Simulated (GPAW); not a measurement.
## Local fields in the dielectric function of LiH (Fm-3m)

What do local fields and a kernel do to the response of LiH (Fm-3m)?

Main program and level: GPAW 26.7.0; PBE and many-body steps on it, plane waves.

The database entry behind the starting cell differs from later determinations by our own check (the deuteride, about 0.2 % short), so it need not match the best structure at ambient conditions.

## (1) The structure

Symmetry: Fm-3m, No. 225, cubic system. Conventional cell: a = 4.074 Å, b = 4.074 Å, c = 4.074 Å, α = 90.00°, β = 90.00°, γ = 90.00°. Nearest to Li lie 6 H at 2.04 Å. Nearest to H lie 6 Li at 2.04 Å. Farther neighbours are not listed.

Coordinates:

```xyz
2
Lattice="0.0000 2.0368 2.0368 2.0368 0.0000 2.0368 2.0368 2.0368 0.0000" Properties=species:S:1:pos:R:3 pbc="T T T"
Li    0.0000    0.0000    0.0000
H     2.0368    2.0368    2.0368
```

The cell and positions come from the Crystallography Open Database and are kept as given unless a step says otherwise.

## (2) Empty states on the mesh, 10×10×10 mesh, 22 bands

This step: GPAW 26.7.0; DFT, PBE, plane waves, PAW.

The sums over transitions need many empty states on a uniform mesh; this step solves for them.

Contents of run.py:

```python
import json
import numpy as np
from gpaw.mpi import world
from gpaw import GPAW

calc = GPAW('gs.gpw').fixed_density(kpts={'size': (10, 10, 10), 'gamma': True},
    nbands=28,
    convergence={'bands': 22},
    txt='nscf.txt')
calc.write('full.gpw', mode='all')
res = {}
kpts = calc.get_ibz_k_points()
res['kpts'] = kpts
res['eigenvalues'] = [calc.get_eigenvalues(kpt=k) for k in range(len(kpts))]
res['n_electrons'] = calc.get_number_of_electrons()

if world.rank == 0:
    with open('result.json', 'w') as f:
        json.dump(res, f, default=lambda x: x.tolist())
```

Started as:

```sh
$ mpirun -n 4 gpaw python run.py
```

Numbers of over 12 decimals in the logs are rounded to 6 here.

What it wrote:

```text
Diagonalizing LCAO Hamiltonian
Converting LCAO to pw mode
convergence criteria:
- Maximum integral of absolute [eigenst]ate change: 4e-08 eV^2 / valence electron
maximum number of iterations: 100

SCF iterations
|iter     |     time |      energy | eigst |  dens |
|iter:   1|  |             | +4.34 |       |
|iter:   2|  |             | +2.53 |       |
|iter:   3|  |             | -0.07 |       |
[...]
|iter:   7|  |             | -6.18 |       |
|iter:   8|  |             | -7.01 |       |
|iter:   9|  |             | -7.66c|       |
SCF steps: 9
  __  _  _
 | _ |_)|_||  |
 |__||  | ||/\| - 26.7.0

Input parameters:
  mode=PW(ecut=600.0),
  convergence={'bands': 22},
  gpts=array([18, 18, 18]),
  kpts=MonkhorstPack(size=(10, 10, 10), gamma=True),
  maxiter=100,
  nbands=28,
  occupations=Occupations(name='fermi-dirac', width=0.001, fixmagmom=False),
  parallel={},
  xc=XC(name='PBE')
# Writing to full.gpw (mode='all')
  [... matrices ...]

timing:  # [seconds]
  Total: 0.074  # ━━━━━━━━━━━━━━━━━━━━━━━━━━━━━━━━━━━━━━━━━━━━━━━━━━━━━━━━━━━
```

Wall time 12 s (4 MPI ranks of Arm Neoverse N1, shared host); peak memory 0.59 GiB; 47 s of CPU time.

Numbers from this step:

- gap: 2.999 eV
- k of the valence top: 0.5, 0.5, 0
- k of the conduction bottom: 0.5, 0.5, 0
- least direct gap: 2.999 eV
- k points computed: 47
- lowest point of the top converged band, above the valence top: 55.9015 eV

On this mesh the gap is 2.999 eV.

## (3) RPA response

The response function is computed on a frequency grid, with local fields up to the given cutoff.

This step: linear response, RPA, on PBE, plane waves, PAW.

Contents of run.py:

```python
import json
import numpy as np
from gpaw.mpi import world
from gpaw.response.df import DielectricFunction

df = DielectricFunction('full.gpw',
    ecut=50,
    nbands=22,
    eta=0.2,
    frequencies={'type': 'nonlinear', 'domega0': 0.05, 'omega2': 10.0},
    intraband=False,
    txt='df.txt')
res = {'optical': {}, 'eels': []}
for d in 'x':
    y0, y = df.get_dielectric_function(direction=d, xc='RPA', filename=None)
    res['optical'][d] = [y0.real, y0.imag, y.real, y.imag]
res['w'] = df.get_frequencies()
for q_c in [[0.1, 0, 0], [0.2, 0, 0], [0.5, 0, 0], [0.8, 0, 0], [1.2, 0, 0]]:
    res['eels'].append(df.get_eels_spectrum(q_c=q_c, xc='RPA', filename=None))

if world.rank == 0:
    with open('result.json', 'w') as f:
        json.dump(res, f, default=lambda x: x.tolist())
```

Started as:

```sh
$ mpirun -n 4 gpaw python run.py
```

What it wrote:

```text
Using integrator: PointIntegrator
NonLinearFrequencyDescriptor(from 0.000 to 73.126 eV, 364 points)
Nonperiodic BCs:  [False False False]
Using integrator: PointIntegrator
NonLinearFrequencyDescriptor(from 0.000 to 73.126 eV, 364 points)
Nonperiodic BCs:  [False False False]

Calculating chi0 body with:
    Ground state adapter containing:
    Number of spins: 1
    Number of kpoints: 1000
    Number of irreducible kpoints: 47
    Number of completely occupied states: 1
    Number of partially occupied states: 1
    Occupied states memory: 0.088989 M / cpu

    Linear response parametrization:
    q_c: [0.0, 0.0, 0.0]
    Number of frequency points: 364
    Planewave cutoff: 50.0
    Number of bands: 22
    Number of planewaves: 15
    Broadening (eta): 0.2
    comm.size: 4
    kncomm.size: 4
    blockcomm.size: 1

    Memory estimate of potentially large arrays:
        chi0_wGG: 1.249695 M / cpu
Integrating chi0 body.

Symmetries of q_c:
    Direct symmetries (Uq -> q): 48
    Indirect symmetries (TUq -> q): 0
In total 48 allowed symmetries.

  [... matrices ...]
47 groups of equivalent kpoints. 95.3% reduction.

Integral kind: spectral function

Calculating chi0 optical extensions with:
    Ground state adapter containing:
    Number of spins: 1
    Number of kpoints: 1000
    Number of irreducible kpoints: 47
    Number of completely occupied states: 1
    Number of partially occupied states: 1
    Occupied states memory: 0.088989 M / cpu

    Linear response parametrization:
    Number of frequency points: 364
    Planewave cutoff: 50.0
    Number of bands: 22
    Number of planewaves: 15
    Broadening (eta): 0.2
Integrating chi0 head and wings.

Symmetries of q_c:
    Direct symmetries (Uq -> q): 48
    Indirect symmetries (TUq -> q): 0
In total 48 allowed symmetries.

  [... matrices ...]
47 groups of equivalent kpoints. 95.3% reduction.

Integral kind: spectral function wings

Calculating chi0 body with:
    Ground state adapter containing:
    Number of spins: 1
    Number of kpoints: 1000
    Number of irreducible kpoints: 47
    Number of completely occupied states: 1
    Number of partially occupied states: 1
    Occupied states memory: 0.088989 M / cpu

    Linear response parametrization:
    q_c: [0.1, 0.0, 0.0]
    Number of frequency points: 364
    Planewave cutoff: 50.0
    Number of bands: 22
    Number of planewaves: 15
    Broadening (eta): 0.2
    comm.size: 4
    kncomm.size: 4
    blockcomm.size: 1

    Memory estimate of potentially large arrays:
        chi0_wGG: 1.249695 M / cpu
Integrating chi0 body.

Symmetries of q_c:
    Direct symmetries (Uq -> q): 6
    Indirect symmetries (TUq -> q): 0
In total 6 allowed symmetries.

  [... matrices ...]
220 groups of equivalent kpoints. 78.0% reduction.

Integral kind: spectral function

[... 4 further calls ...]
```

The job ended after 9.6 s (4 MPI ranks; peak memory 0.64 GiB; 38 s of CPU time).

This step gave:

```yaml
eps_at_zero_frequency: 3.890
the_same_without_local_fields: 4.280
```

The static value is 3.89.

The ε₂ has structure finer than the step of the table below, so its rows give means over 1 eV, whole bins alone (the curve runs from 0 to 39.8 eV). Peaks (eV: height): xx, no local fields 3.4: 3.41, 4.8: 5.58, 5.6: 4.84, 6.4: 6.73; xx, local fields 3.4: 2.95, 4.8: 4.64, 5.6: 3.88, 6.4: 5.20, 7.2: 5.43.

RPA, broadening 0.2 eV. The ε₂ by photon energy; means over each step:

```tsv
photon energy (eV)	xx, no local fields	xx, local fields
1	0.0594	0.0506
2	0.211	0.181
3	1.70	1.47
4	3.38	2.81
5	4.08	3.37
6	4.73	3.69
7	5.59	4.85
8	3.69	3.54
9	2.05	2.18
10	1.41	1.45
11	0.974	0.982
12	0.902	0.961
13	0.708	0.850
14	0.466	0.599
15	0.286	0.363
16	0.251	0.336
17	0.185	0.237
18	0.139	0.179
19	0.114	0.140
20	0.0822	0.100
21	0.0667	0.0761
22	0.0703	0.0771
23	0.0648	0.0718
24	0.0574	0.0604
25	0.0542	0.0644
26	0.0536	0.0590
27	0.0498	0.0613
28	0.0444	0.0688
29	0.0255	0.0455
30	0.0240	0.0342
31	0.0226	0.0380
32	0.0153	0.0232
33	0.0186	0.0257
34	0.0151	0.0219
35	0.0160	0.0238
36	0.0159	0.0245
37	0.0159	0.0240
38	0.0119	0.0207
39	0.00778	0.0125
```

The loss function, xx has structure finer than the step of the table below, so its rows give means over 1 eV, whole bins alone (the curve runs from 0 to 39.8 eV). Peaks (eV: height): 11.2: 1.24, 14.6: 2.84, 16.2: 2.34.

Optical limit, local fields. Table of loss function, xx by energy loss; means over each step:

```tsv
energy loss (eV)	loss function, xx
1	0.00309
2	0.00852
3	0.0457
4	0.0985
5	0.155
6	0.157
7	0.185
8	0.279
9	0.414
10	0.643
11	0.984
12	1.05
13	1.20
14	1.68
15	2.17
16	1.96
17	1.33
18	0.891
19	0.547
20	0.341
21	0.200
22	0.175
23	0.154
24	0.116
25	0.118
26	0.0989
27	0.100
28	0.111
29	0.0743
30	0.0518
31	0.0570
32	0.0336
33	0.0358
34	0.0300
35	0.0317
36	0.0323
37	0.0312
38	0.0270
39	0.0161
```

The -Im 1/eps(q) has structure finer than the step of the table below, so its rows give means over 2.5 eV, whole bins alone (the curve runs from 0 to 39.8 eV). Peaks (eV: height): q = 0.267 1/A 15.40: 2.21; q = 0.534 1/A 15.40: 2.21, 16.40: 2.10; q = 1.336 1/A 11.60: 0.438, 17.60: 1.23, 22.40: 0.723, 24.20: 0.561; q = 2.137 1/A 17.60: 0.482, 25.00: 0.348, 27.20: 0.448, 29.40: 0.407; q = 3.206 1/A 32.20: 0.141, 34.80: 0.129, 36.60: 0.147, 39.00: 0.117.

RPA, local fields; q along the first reciprocal vector. Table of -Im 1/eps(q) by energy loss; means over each step:

```tsv
energy loss (eV)	q = 0.267 1/A	q = 0.534 1/A	q = 1.336 1/A	q = 2.137 1/A	q = 3.206 1/A
2.5	0.0161	0.00753	0.00312	0.00185	2.8e-4
5.0	0.136	0.116	0.0341	0.0292	0.00337
7.5	0.223	0.201	0.176	0.0778	0.00806
10.0	0.620	0.528	0.257	0.119	0.0138
12.5	1.06	0.902	0.365	0.127	0.0189
15.0	1.91	1.68	0.601	0.199	0.0363
17.5	1.27	1.41	1.03	0.376	0.0805
20.0	0.431	0.486	0.698	0.320	0.0842
22.5	0.194	0.222	0.530	0.235	0.0587
25.0	0.126	0.157	0.450	0.298	0.0720
27.5	0.111	0.122	0.277	0.352	0.0983
30.0	0.0648	0.0777	0.149	0.315	0.0928
32.5	0.0382	0.0480	0.113	0.225	0.106
35.0	0.0298	0.0328	0.0719	0.229	0.104
37.5	0.0280	0.0283	0.0502	0.191	0.115
```

## (4) ALDA response

This step: linear response, ALDA, on PBE, plane waves, PAW.

run.py, as its differences from that of step 3:

```diff
@@ -14,7 +14,7 @@
 for d in 'x':
-    y0, y = df.get_dielectric_function(direction=d, xc='RPA', filename=None)
+    y0, y = df.get_dielectric_function(direction=d, xc='ALDA', filename=None)
     res['optical'][d] = [y0.real, y0.imag, y.real, y.imag]
 res['w'] = df.get_frequencies()
-for q_c in [[0.1, 0, 0], [0.2, 0, 0], [0.5, 0, 0], [0.8, 0, 0], [1.2, 0, 0]]:
-    res['eels'].append(df.get_eels_spectrum(q_c=q_c, xc='RPA', filename=None))
+for q_c in [[0.5, 0, 0]]:
+    res['eels'].append(df.get_eels_spectrum(q_c=q_c, xc='ALDA', filename=None))
```

Started as:

```sh
$ mpirun -n 4 gpaw python run.py
```

What it wrote:

```text
Using integrator: PointIntegrator
NonLinearFrequencyDescriptor(from 0.000 to 73.126 eV, 364 points)
Nonperiodic BCs:  [False False False]
Using integrator: PointIntegrator
NonLinearFrequencyDescriptor(from 0.000 to 73.126 eV, 364 points)
Nonperiodic BCs:  [False False False]

Calculating chi0 body with:
    Ground state adapter containing:
    Number of spins: 1
    Number of kpoints: 1000
    Number of irreducible kpoints: 47
    Number of completely occupied states: 1
    Number of partially occupied states: 1
    Occupied states memory: 0.088989 M / cpu

    Linear response parametrization:
    q_c: [0.0, 0.0, 0.0]
    Number of frequency points: 364
    Planewave cutoff: 50.0
    Number of bands: 22
    Number of planewaves: 15
    Broadening (eta): 0.2
    comm.size: 4
    kncomm.size: 4
    blockcomm.size: 1

    Memory estimate of potentially large arrays:
        chi0_wGG: 1.249695 M / cpu
Integrating chi0 body.

Symmetries of q_c:
    Direct symmetries (Uq -> q): 48
    Indirect symmetries (TUq -> q): 0
In total 48 allowed symmetries.

  [... matrices ...]
47 groups of equivalent kpoints. 95.3% reduction.

Integral kind: spectral function

Calculating chi0 optical extensions with:
    Ground state adapter containing:
    Number of spins: 1
    Number of kpoints: 1000
    Number of irreducible kpoints: 47
    Number of completely occupied states: 1
    Number of partially occupied states: 1
    Occupied states memory: 0.088989 M / cpu

    Linear response parametrization:
    Number of frequency points: 364
    Planewave cutoff: 50.0
    Number of bands: 22
    Number of planewaves: 15
    Broadening (eta): 0.2
Integrating chi0 head and wings.

Symmetries of q_c:
    Direct symmetries (Uq -> q): 48
    Indirect symmetries (TUq -> q): 0
[...]
RSHE of atom 0
      (l,m)   max weight  avg weight  included
      (0,0)   1.00000000  1.00000000  yes
      (1,-1)  0.00000000  0.00000000  yes
      (1,0)   0.00000000  0.00000000  yes
[...]
In total: 1.0 of the surface norm square is covered on average
      In total: 1.0 of the surface norm square could be covered on average

    RSHE of atom 1
      (l,m)   max weight  avg weight  included
[...]
In total: 1.000000 of the surface norm square is covered on average
      In total: 1.000000 of the surface norm square could be covered on average

  [... matrices ...]

Calculating chi0 body with:
    Ground state adapter containing:
    Number of spins: 1
    Number of kpoints: 1000
    Number of irreducible kpoints: 47
    Number of completely occupied states: 1
    Number of partially occupied states: 1
    Occupied states memory: 0.088989 M / cpu

    Linear response parametrization:
    q_c: [0.5, 0.0, 0.0]
    Number of frequency points: 364
    Planewave cutoff: 50.0
    Number of bands: 22
    Number of planewaves: 14
    Broadening (eta): 0.2
    comm.size: 4
    kncomm.size: 4
    blockcomm.size: 1

    Memory estimate of potentially large arrays:
        chi0_wGG: 1.088623046875 M / cpu
Integrating chi0 body.

Symmetries of q_c:
    Direct symmetries (Uq -> q): 12
    Indirect symmetries (TUq -> q): 0
In total 12 allowed symmetries.

  [... matrices ...]
116 groups of equivalent kpoints. 88.4% reduction.

Integral kind: spectral function

Calculating ALDA kernel
Calculating f(G)
    Calculating PAW corrections

    RSHE of atom 0
      (l,m)   max weight  avg weight  included
[...]
In total: 1.0 of the surface norm square is covered on average
      In total: 1.0 of the surface norm square could be covered on average

    RSHE of atom 1
      (l,m)   max weight  avg weight  included
[...]
(2,1)   0.00000000  0.00000000  yes
      (2,2)   0.00000000  0.00000000  yes
      In total: 1.000000 of the surface norm square is covered on average
      In total: 1.000000 of the surface norm square could be covered on average
```

The job ended after 5.2 s (4 MPI ranks; peak memory 0.64 GiB; 20 s of CPU time).

Numbers from this step:

* ε at zero frequency: 4.205
* the same without local fields: 4.280

The static value is 4.21.

The ε₂ has structure finer than the step of the table below, so its rows give means over 2 eV, whole bins alone (the curve runs from 0 to 39.8 eV). Peaks (eV: height): xx, no local fields 3.4: 3.41, 4.8: 5.58, 5.6: 4.84, 6.4: 6.73; xx, local fields 3.4: 3.34, 4.8: 5.40, 5.6: 4.63, 6.4: 6.41, 7.2: 5.98.

ALDA, broadening 0.2 eV. Table of ε₂ by photon energy; means over each step:

```tsv
photon energy (eV)	xx, no local fields	xx, local fields
2	0.356	0.348
4	3.48	3.38
6	4.65	4.44
8	3.82	3.79
10	1.39	1.41
12	0.900	0.915
14	0.446	0.473
16	0.249	0.263
18	0.143	0.152
20	0.0844	0.0878
22	0.0702	0.0714
24	0.0597	0.0622
26	0.0502	0.0533
28	0.0421	0.0471
30	0.0239	0.0264
32	0.0170	0.0188
34	0.0165	0.0180
36	0.0156	0.0165
38	0.0124	0.0132
```

## (5) RPA response, local-field cutoff (10×10×10 mesh, 22 bands, screening to 100 eV, broadening 0.2 eV)

This step: linear response, RPA, on PBE, plane waves, PAW.

run.py, as its differences from that of step 4:

```diff
@@ -6,3 +6,3 @@
 df = DielectricFunction('full.gpw',
-    ecut=50,
+    ecut=100,
     nbands=22,
@@ -14,3 +14,3 @@
 for d in 'x':
-    y0, y = df.get_dielectric_function(direction=d, xc='ALDA', filename=None)
+    y0, y = df.get_dielectric_function(direction=d, xc='RPA', filename=None)
     res['optical'][d] = [y0.real, y0.imag, y.real, y.imag]
@@ -18,3 +18,3 @@
 for q_c in [[0.5, 0, 0]]:
-    res['eels'].append(df.get_eels_spectrum(q_c=q_c, xc='ALDA', filename=None))
+    res['eels'].append(df.get_eels_spectrum(q_c=q_c, xc='RPA', filename=None))
```

Started as:

```sh
$ mpirun -n 4 gpaw python run.py
```

What it wrote:

```text
Using integrator: PointIntegrator
NonLinearFrequencyDescriptor(from 0.000 to 73.126 eV, 364 points)
Nonperiodic BCs:  [False False False]
Using integrator: PointIntegrator
NonLinearFrequencyDescriptor(from 0.000 to 73.126 eV, 364 points)
Nonperiodic BCs:  [False False False]

Calculating chi0 body with:
    Ground state adapter containing:
    Number of spins: 1
    Number of kpoints: 1000
    Number of irreducible kpoints: 47
    Number of completely occupied states: 1
    Number of partially occupied states: 1
    Occupied states memory: 0.088989 M / cpu

    Linear response parametrization:
    q_c: [0.0, 0.0, 0.0]
    Number of frequency points: 364
    Planewave cutoff: 100.0
    Number of bands: 22
    Number of planewaves: 51
    Broadening (eta): 0.2
    comm.size: 4
    kncomm.size: 4
    blockcomm.size: 1

    Memory estimate of potentially large arrays:
        chi0_wGG: 14.446472 M / cpu
Integrating chi0 body.

Symmetries of q_c:
    Direct symmetries (Uq -> q): 48
    Indirect symmetries (TUq -> q): 0
In total 48 allowed symmetries.

  [... matrices ...]
47 groups of equivalent kpoints. 95.3% reduction.

Integral kind: spectral function

Calculating chi0 optical extensions with:
    Ground state adapter containing:
    Number of spins: 1
    Number of kpoints: 1000
    Number of irreducible kpoints: 47
    Number of completely occupied states: 1
    Number of partially occupied states: 1
    Occupied states memory: 0.088989 M / cpu

    Linear response parametrization:
    Number of frequency points: 364
    Planewave cutoff: 100.0
    Number of bands: 22
    Number of planewaves: 51
    Broadening (eta): 0.2
Integrating chi0 head and wings.

Symmetries of q_c:
    Direct symmetries (Uq -> q): 48
    Indirect symmetries (TUq -> q): 0
In total 48 allowed symmetries.

  [... matrices ...]
47 groups of equivalent kpoints. 95.3% reduction.

Integral kind: spectral function wings

Calculating chi0 body with:
    Ground state adapter containing:
    Number of spins: 1
    Number of kpoints: 1000
    Number of irreducible kpoints: 47
    Number of completely occupied states: 1
    Number of partially occupied states: 1
    Occupied states memory: 0.088989 M / cpu

    Linear response parametrization:
    q_c: [0.5, 0.0, 0.0]
    Number of frequency points: 364
    Planewave cutoff: 100.0
    Number of bands: 22
    Number of planewaves: 40
    Broadening (eta): 0.2
    comm.size: 4
    kncomm.size: 4
    blockcomm.size: 1

    Memory estimate of potentially large arrays:
        chi0_wGG: 8.88671875 M / cpu
Integrating chi0 body.

Symmetries of q_c:
    Direct symmetries (Uq -> q): 12
    Indirect symmetries (TUq -> q): 0
In total 12 allowed symmetries.

  [... matrices ...]
116 groups of equivalent kpoints. 88.4% reduction.

Integral kind: spectral function
```

Run time: 5.8 s. Hardware: 4 MPI ranks; peak memory 0.77 GiB.

This step gave:

- ε at zero frequency: 3.885
- the same without local fields: 4.280

The static value is 3.89.

## (6) RPA response, fewer bands (10×10×10 mesh, 6 bands, screening to 50 eV, broadening 0.2 eV)

run.py, as its differences from that of step 5:

```diff
@@ -6,4 +6,4 @@
 df = DielectricFunction('full.gpw',
-    ecut=100,
-    nbands=22,
+    ecut=50,
+    nbands=6,
     eta=0.2,
@@ -17,3 +17,3 @@
 res['w'] = df.get_frequencies()
-for q_c in [[0.5, 0, 0]]:
+for q_c in []:
     res['eels'].append(df.get_eels_spectrum(q_c=q_c, xc='RPA', filename=None))
```

Started as:

```sh
$ mpirun -n 4 gpaw python run.py
```

What it wrote:

```text
Using integrator: PointIntegrator
NonLinearFrequencyDescriptor(from 0.000 to 30.115 eV, 269 points)
Nonperiodic BCs:  [False False False]
Using integrator: PointIntegrator
NonLinearFrequencyDescriptor(from 0.000 to 30.115 eV, 269 points)
Nonperiodic BCs:  [False False False]

Calculating chi0 body with:
    Ground state adapter containing:
    Number of spins: 1
    Number of kpoints: 1000
    Number of irreducible kpoints: 47
    Number of completely occupied states: 1
    Number of partially occupied states: 1
    Occupied states memory: 0.088989 M / cpu

[...]
Ground state adapter containing:
    Number of spins: 1
    Number of kpoints: 1000
    Number of irreducible kpoints: 47
    Number of completely occupied states: 1
    Number of partially occupied states: 1
    Occupied states memory: 0.088989 M / cpu

    Linear response parametrization:
    Number of frequency points: 269
    Planewave cutoff: 50.0
    Number of bands: 6
    Number of planewaves: 15
    Broadening (eta): 0.2
Integrating chi0 head and wings.

Symmetries of q_c:
    Direct symmetries (Uq -> q): 48
    Indirect symmetries (TUq -> q): 0
In total 48 allowed symmetries.

  [... matrices ...]
47 groups of equivalent kpoints. 95.3% reduction.

Integral kind: spectral function wings
```

It took 4.1 s on 4 MPI ranks; peak memory 0.63 GiB.

Numbers from this step:

| Property | Result |
| --- | --- |
| ε at zero frequency | 3.875 |
| the same without local fields | 4.271 |

(Continued in part 2 of 2.)

[Paths, hosts, dates, memory and timing lines, banners, echoed tables and standing remarks are left out of the program output.]

[Logs are printed without paths, hosts, clocks, repeated set-up lines and the standing remarks that a program may print on its own settings, such as how far it seeks lower states.]

[Runs of the session that timed out or met a known fault of the program may be left out.]

[Hosts, paths, dates, database ids (printed as entryN), source tags and the programs' standing remarks are cut or masked in the printed files.]
